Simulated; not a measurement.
## AlAs (F-43m): C_As, q = −1

Aim: the structure, spin and electronic states of C_As in AlAs (F-43m) with charge −1. The model is a cell of 128 host atoms with 1 As taken out and 1 C put in.

Main program and level: unnamed code; plane-wave PAW DFT, LDA; relaxation and single points of a defect supercell at fixed charge in a uniform background.

### Step 1. The starting structure

The cell holds 128 atoms: 64 Al, 63 As and 1 C. Cell: a = 15.921 Å, b = 15.921 Å, c = 15.921 Å, α = 60.0°, β = 60.0°, γ = 60.0°. It derives from AlAs (space group F-43m). Nearest the centre at fractional (0.312, 0.562, 0.562): C54 at 0.00 Å, Al55 at 2.44 Å, Al61 at 2.44 Å, Al53 at 2.44 Å, Al85 at 2.44 Å, As22 at 3.98 Å, As24 at 3.98 Å, As30 at 3.98 Å. The cell carries charge −1.

Known beforehand: the electronic dielectric constant, 9.51, and the static one, 11.54, from a response run on this crystal (DFPT, PBEsol) at that run's own cell.

The cell's shortest repeat is 15.9 Å.

### Step 2. Geometry, LDA

Random displacements of about 0.05 Å break the site symmetry at the start, so that the relaxation can reach a distorted minimum if there is one. Forces are taken at the zone centre alone. The cell holds 1 electron more than the neutral one, with a uniform background that keeps it neutral on the whole.

Input file qm1.relax_smeared/input.yaml:

```yaml
crystal:
  lattice:
    - [0.0, 2.81451453, 2.81451453]
    - [2.81451453, 0.0, 2.81451453]
    - [2.81451453, 2.81451453, 0.0]
  atoms:
    - { symbol: Al, position: [0.0, 0.0, 0.0] }
    - { symbol: As, position: [0.25, 0.25, 0.25] }
  supercell: [4, 4, 4]
  defects: [{ substitution: { at: 53, symbol: C } }]
total_charge: -1
basis:
  ecutwfc: 420
  xc_grid: 2
hamiltonian:
  xc: lda
kpoints:
  mp_grid: { grid: [1, 1, 1] }
scf:
  occupations: { method: fermi_dirac, width: 0.01 }
  max_iter: 80
output:
  forces: true
  charged_corrections: { epsilon: 9.51, static_epsilon: 11.54 }
relax:
  f_tol: 0.01
  max_steps: 80
  random_displacement: { amplitude: 0.05, seed: 7 }
checkpoint:
  write: "../qm1.relax_smeared.run"
  compress: false
  write_wavefunctions: true
  write_every: 100000
```

Command:

```console
$ dft run input.yaml --threads 4 --pin off --max-ram 18841MiB --backend cpu --events-out ev --progress --plain --runs-dir out
```

Numbers of over 12 decimals in the logs are rounded to 6 here.

The log of the run:

```text
[... repeated set-up lines and file paths are left out, and long positions are rounded to six places ...]
Engine: dft, aarch64-unknown-linux-gnu
Pseudopotentials: kind: paw
Pseudopotential: Al, paw, valence charge 3, recommended cutoff 420 eV (normal), Al.paw
Pseudopotential: As, paw, valence charge 15, recommended cutoff 420 eV (normal), As.paw
Pseudopotential: C, paw, valence charge 4, recommended cutoff 420 eV (normal), C.paw
Functional definition: SPW92
  exchange = slater_x
  correlation = pw_c
Crystal: 128 atoms, lattice volume = 2853.780 Å³
Basis set: ecut = 420 eV, 55657 PW (Γ), exchange–correlation on 216×216×216 points (8 copies of the dense FFT grid, shifted against one another)
Bands: 699, of which v1, the nominal top of the filled ones, is band 571 counted from 1 (570 counted from 0)
Symmetry: 1 space group operations
k-points: 1
Non-local potential: Al, projectors of the file, l = 0: 2, l = 1: 2, l = 2: 1
Non-local potential: As, projectors of the file, l = 0: 2, l = 1: 2, l = 2: 3, l = 3: 1
Non-local potential: C, projectors of the file, l = 0: 2, l = 1: 2, l = 2: 1
PAW form: soft (Blöchl's): semilocal exchange-correlation on the pseudo side does not see the compensation charge
PAW frozen core: Al, regenerated for the run's functional, and the local potential with it (the file was generated under x = pbe(κ = 0.804, μ = 0.219515), c = pbe(β = 0.066725))
PAW frozen core: As, regenerated for the run's functional, and the local potential with it (the file was generated under x = pbe(κ = 0.804, μ = 0.219515), c = pbe(β = 0.066725))
PAW frozen core: C, regenerated for the run's functional, and the local potential with it (the file was generated under x = pbe(κ = 0.804, μ = 0.219515), c = pbe(β = 0.066725))
PAW one-centre angular grid: Al, 110 points (default); XC on 64 Gauss nodes
PAW one-centre angular grid: As, 590 points (default); XC on 64 Gauss nodes
PAW one-centre angular grid: C, 110 points (default); XC on 64 Gauss nodes
Initial density: superposition of atomic densities (neutral atoms scaled as one to the charged cell's electrons: chi_scale 0, normalization atom), corrected by the library's trained network
Initial wavefunctions: pseudopotential atomic-orbital guess
Functional: x = slater, c = lda
SCF iter   1: F=—  HF=-333847.129694 eV  |F-HF|=—  |Δ(HF+E_count)|=         —  Δρ=4.10e-3  dr2=4.85e-1  ethr=1.77e-3  ⟨swp⟩=5.0  Hψ=2451  notcnv=0  defer=116
preconditioner: auto → Resta (q_TF=auto, 2.342 Å⁻¹)  ε∞=4.5  [insulator: Δε(μ)=0.909 eV  Ē_g=8.409 eV  σ=0.010 eV  W_gap=1.00  n_scr=608 (ndim 8)  ℏωp=15.7 eV  f_vac=0.004  D(μ)=0.00/eV (n_scr^D=0)  ε∞_Penn≈4.5]
SCF iter   2: F=—  HF=-333846.992314 eV  |F-HF|=—  |Δ(HF+E_count)|=   1.37e-1  Δρ=2.34e-3  dr2=9.33e-2  ethr=4.25e-5  ⟨swp⟩=2.0  Hψ=1005  notcnv=0  defer=120
SCF iter   3: F=—  HF=-333846.971735 eV  |F-HF|=—  |Δ(HF+E_count)|=   2.06e-2  Δρ=1.05e-3  dr2=3.65e-2  ethr=8.17e-6  ⟨swp⟩=3.0  Hψ=783  notcnv=0  defer=120
SCF iter   4: F=—  HF=-333846.964824 eV  |F-HF|=—  |Δ(HF+E_count)|=   6.91e-3  Δρ=2.48e-4  dr2=2.45e-3  ethr=3.20e-6  ⟨swp⟩=3.0  Hψ=783  notcnv=0  defer=120
SCF iter   5: F=—  HF=-333846.964311 eV  |F-HF|=—  |Δ(HF+E_count)|=   5.12e-4  Δρ=8.43e-5  dr2=2.13e-4  ethr=2.14e-7  ⟨swp⟩=2.0  Hψ=997  notcnv=0  defer=120
SCF iter   6: F=—  HF=-333846.964283 eV  |F-HF|=—  |Δ(HF+E_count)|=   2.77e-5  Δρ=2.06e-5  dr2=2.10e-5  ethr=1.86e-8  ⟨swp⟩=2.0  Hψ=1150  notcnv=0  defer=120
SCF iter   7: F=-333846.964278 eV  HF=-333846.964278 eV  |F-HF|=7.90e-8  |Δ(HF+E_count)|=   5.51e-6  Δρ=6.93e-6  dr2=1.88e-6  ethr=2.19e-10  ⟨swp⟩=3.0  Hψ=2425  notcnv=0
SCF 1 converged in 7 iterations: F = -333846.964278 eV  dr2 = 1.88e-6
  greatest PAW one-centre occupation: 0.999 electrons in one spin orbital (limit 2), on the As atom at site 21 (counted from 0), in its partial waves of l = 2
relax step   1: F+E_penalty+E_count = -333846.96427786 eV  Δ(F+E_penalty+E_count) = +0.000e0 eV  max|allowed force component| = 2.527e0 eV/Å  Δτ_max = 0.0000 Å  (7 SCF iters, dr2 threshold 2.50e-6 eV, accepted)
[... the SCF cycles and remarks between the steps are left out from here to the last step ...]
relax step   2: F+E_penalty+E_count = -333850.32349927 eV  Δ(F+E_penalty+E_count) = -3.359e0 eV  max|allowed force component| = 1.602e0 eV/Å  Δτ_max = 0.1950 Å  (6 SCF iters, dr2 threshold 1.00e-4 eV, accepted)
relax step   3: F+E_penalty+E_count = -333851.85414434 eV  Δ(F+E_penalty+E_count) = -1.531e0 eV  max|allowed force component| = 8.135e-1 eV/Å  Δτ_max = 0.1651 Å  (6 SCF iters, dr2 threshold 1.00e-4 eV, accepted)
relax step   4: F+E_penalty+E_count = -333852.15078504 eV  Δ(F+E_penalty+E_count) = -2.966e-1 eV  max|allowed force component| = 4.393e-1 eV/Å  Δτ_max = 0.1669 Å  (5 SCF iters, dr2 threshold 1.00e-4 eV, accepted)
relax step   5: F+E_penalty+E_count = -333852.21073790 eV  Δ(F+E_penalty+E_count) = -5.995e-2 eV  max|allowed force component| = 1.436e-2 eV/Å  Δτ_max = 0.0456 Å  (5 SCF iters, dr2 threshold 4.98e-5 eV, accepted)
relax step   6: F+E_penalty+E_count = -333852.21073885 eV  Δ(F+E_penalty+E_count) = -9.516e-7 eV  max|allowed force component| = 1.442e-2 eV/Å  Δτ_max = 0.0000 Å  (4 SCF iters, accepted)
SCF iter   1: F=—  HF=-333852.211047 eV  |F-HF|=—  |Δ(HF+E_count)|=         —  Δρ=7.52e-5  dr2=1.77e-4  ethr=4.64e-7  ⟨swp⟩=4.0  Hψ=1381  notcnv=0  defer=124
SCF iter   2: F=—  HF=-333852.211011 eV  |F-HF|=—  |Δ(HF+E_count)|=   3.59e-5  Δρ=3.48e-5  dr2=3.19e-5  ethr=1.55e-8  ⟨swp⟩=2.0  Hψ=1046  notcnv=0  defer=124
SCF iter   3: F=—  HF=-333852.210948 eV  |F-HF|=—  |Δ(HF+E_count)|=   6.39e-5  Δρ=1.45e-5  dr2=6.19e-6  ethr=2.80e-9  ⟨swp⟩=2.0  Hψ=777  notcnv=0  defer=124
SCF iter   4: F=—  HF=-333852.210946 eV  |F-HF|=—  |Δ(HF+E_count)|=   1.44e-6  Δρ=2.13e-6  dr2=2.16e-7  ethr=5.42e-10  ⟨swp⟩=2.0  Hψ=823  notcnv=0  defer=124
SCF iter   5: F=-333852.210946 eV  HF=-333852.210946 eV  |F-HF|=6.05e-9  |Δ(HF+E_count)|=   2.28e-8  Δρ=7.14e-7  dr2=2.09e-8  ethr=8.76e-12  ⟨swp⟩=4.0  Hψ=1910  notcnv=0
SCF 7 converged in 5 iterations: F = -333852.210946 eV  dr2 = 2.09e-8
relax step   7: F+E_penalty+E_count = -333852.21094608 eV  Δ(F+E_penalty+E_count) = -2.072e-4 eV  max|allowed force component| = 2.233e-3 eV/Å  Δτ_max = 0.0026 Å  (5 SCF iters, accepted)
NSCF: frozen V_eff on 1 k-points
the band table was solved once a step of the walk had ended and its energy, with any forces and stress, was formed, with the checks that follow a solve (2578 applications of the Hamiltonian). They found nothing against the state; [...]
SCF converged after 5 iterations
Free energy (F): -333852.210946 eV
Harris-Foulkes:  -333852.210946 eV  (|F-HF|=6.05e-9)
Internal energy: -333852.210946 eV  (E = F + TS)
E sigma→0 (E₀):  -333852.210946 eV
Fermi energy:    6.919930 eV
--- Per-component energies (eV) ---
  E_band       = -16948.709724
  E_kinetic    = 8186.866384
  E_local      = -133639.896243  (includes V_loc(G=0)·N_el)
  E_nonlocal   = -41172.602707
  E_hartree    = 71344.489355
  E_xc         = -7565.480439
  E_vxc        = -6985.100510  (∫ρ·V_xc dr)
  E_paw        = -138981.765015  (= ΣΔE_a)
  E_vpaw       = 13973.049673  (= ΣTr[D̂ρ^β])
  E_aug_tail   = 0.000258  (compensation charges beyond the density's cutoff)
  E_ewald      = -92158.190724
  E_core_change = 134.368184  (= ΣΔE_core)
  E_smearing   = -0.000000  (= −TS)
  E_closure    = -0.000000  (closes the sum)
  E_deformation_potential = -13.084778  (in the stress; not in F)
  Σ components = -333852.210946   (vs F -333852.210946, Δ=0.00e0)
--- Forces (eV/Å), atoms counted from 1 ---
  atom   1  Al     0.00033634    -0.00022209     0.00026856
  atom   2  As     0.00013018     0.00013648    -0.00004051
  [... 19 atoms left out ...]
  atom  22  As    -0.00002477    -0.00012467    -0.00027314
  [... 1 atom left out ...]
  atom  24  As     0.00024746    -0.00012175    -0.00054690
  [... 5 atoms left out ...]
  atom  30  As    -0.00068238     0.00010363    -0.00026426
  [... 21 atoms left out ...]
  atom  52  As     0.00042114    -0.00005980     0.00016054
  atom  53  Al     0.00022881    -0.00223264    -0.00112653
  atom  54  C      0.00031792     0.00141498    -0.00143067
  atom  55  Al     0.00100710     0.00090774    -0.00059995
  [... 4 atoms left out ...]
  atom  60  As     0.00002474     0.00029399    -0.00097312
  atom  61  Al     0.00074663    -0.00028393     0.00068488
  [... 23 atoms left out ...]
  atom  85  Al    -0.00104372     0.00059312     0.00079717
  [... 43 atoms left out ...]
  max |Σ_I F_I| component: 5.22e-6 eV/Å
--- Charged-cell corrections in eV (Makov–Payne, q = -1.000 e, ε = 11.540) ---
  F (periodic)     = -333852.210946  (uncorrected; the corrections below are reported, never added to it)
  E_corr1          = +0.127042  (monopole, q²α_M/2εL)
  F Makov-Payne    = -333852.083904  (F + E_corr1; no measured alignment; for a localised charge, not one spread in a band: unchecked)
  no potential alignment in this run, which stands beside a crystal: run the host's input off dft write-host-input, and read the two finished runs by dft place-levels (neither reads a slab, a wire or a sheet, whose cell leaves a vacuum)
--- Band table (eV) ---
  k-point 0: bands = ["-28.2425", "-28.2425", "-28.2424", "-28.2423", [... 691 left out ...] "11.7942", "11.7942", "11.7943", "11.8049"]
--- Relaxed structure (7 steps of the walk, 7 accepted, 0 SCFs on fresh bases) ---
  F+E_penalty+E_count = -333852.21094608 eV   max|allowed force component| = 2.233e-3 eV/Å
  atoms:
    - { symbol: Al, position: [0.000233, -1.3458116504166766e-5, -5.557289199483829e-5] }
    - { symbol: As, position: [0.062566, 0.062610, 0.062586] }
    [... 19 atoms left out ...]
    - { symbol: As, position: [0.070031, 0.561527, 0.561497] }
    [... 1 atom left out ...]
    - { symbol: As, position: [0.070019, 0.561536, 0.807074] }
    [... 5 atoms left out ...]
    - { symbol: As, position: [0.070010, 0.807131, 0.561495] }
    [... 21 atoms left out ...]
    - { symbol: As, position: [0.311437, 0.561520, 0.320075] }
    - { symbol: Al, position: [0.261075, 0.511127, 0.511101] }
    - { symbol: C, position: [0.312478, 0.562591, 0.562507] }
    - { symbol: Al, position: [0.261046, 0.511156, 0.716787] }
    [... 4 atoms left out ...]
    - { symbol: As, position: [0.311435, 0.807120, 0.320060] }
    - { symbol: Al, position: [0.261041, 0.716865, 0.511088] }
    [... 23 atoms left out ...]
    - { symbol: Al, position: [0.466753, 0.511162, 0.511102] }
    [... 43 atoms left out ...]
```

Run time: 4.3 min. Hardware: 4 threads of Arm Neoverse V2, shared host; peak memory 5.3 GiB; 17 min of CPU time.

Step by step:

```csv
step,energy less that of the first step (eV),largest force component (eV/Å)
1,0.0000,2.5266
2,-3.3592,1.6016
3,-4.8899,0.8135
4,-5.1865,0.4393
5,-5.2465,0.0144
6,-5.2465,0.0144
7,-5.2467,0.0022
```

The atoms that moved most (Å, from the sites as typed, ahead of the random displacement):

```csv
atom,dx,dy,dz,length
Al55,-0.250,-0.250,0.249,0.432
Al53,0.249,0.250,0.249,0.432
Al85,0.249,-0.249,-0.249,0.432
Al61,-0.249,0.249,-0.249,0.432
As22,-0.023,0.073,0.073,0.106
As56,-0.073,-0.073,-0.023,0.106
As48,0.024,-0.073,0.073,0.106
As78,0.073,-0.073,0.024,0.106
```

The largest force component ends at 0.0022 eV/Å, within the tolerance of 0.01 eV/Å. The energy fell by 5.25 eV, counted from the randomly displaced start.

Neighbours of C54 at the end:

```
atom  distance (Å)
Al53         2.006
Al61         2.006
Al85         2.006
Al55         2.006
As84         3.877
As22         3.877
As62         3.877
As52         3.877
As60         3.877
As78         3.877
As56         3.877
As30         3.877
As86         3.877
As24         3.877
As48         3.877
As46         3.877
```

(Continued in part 2 of 2.)

[Logs are printed without paths, hosts, clocks, repeated set-up lines and the standing remarks that a program may print on its own settings, such as how far it seeks lower states.]

[Hosts, paths, dates, database ids (printed as entryN), source tags and the programs' standing remarks are cut or masked in the printed files.]

[A defect's name tells the site on which it was built; relaxed atoms can leave that site.]

[For some hosts the program warned that the k-mesh of the response run may be too coarse for force constants and the static dielectric constant; such warnings are not shown here.]
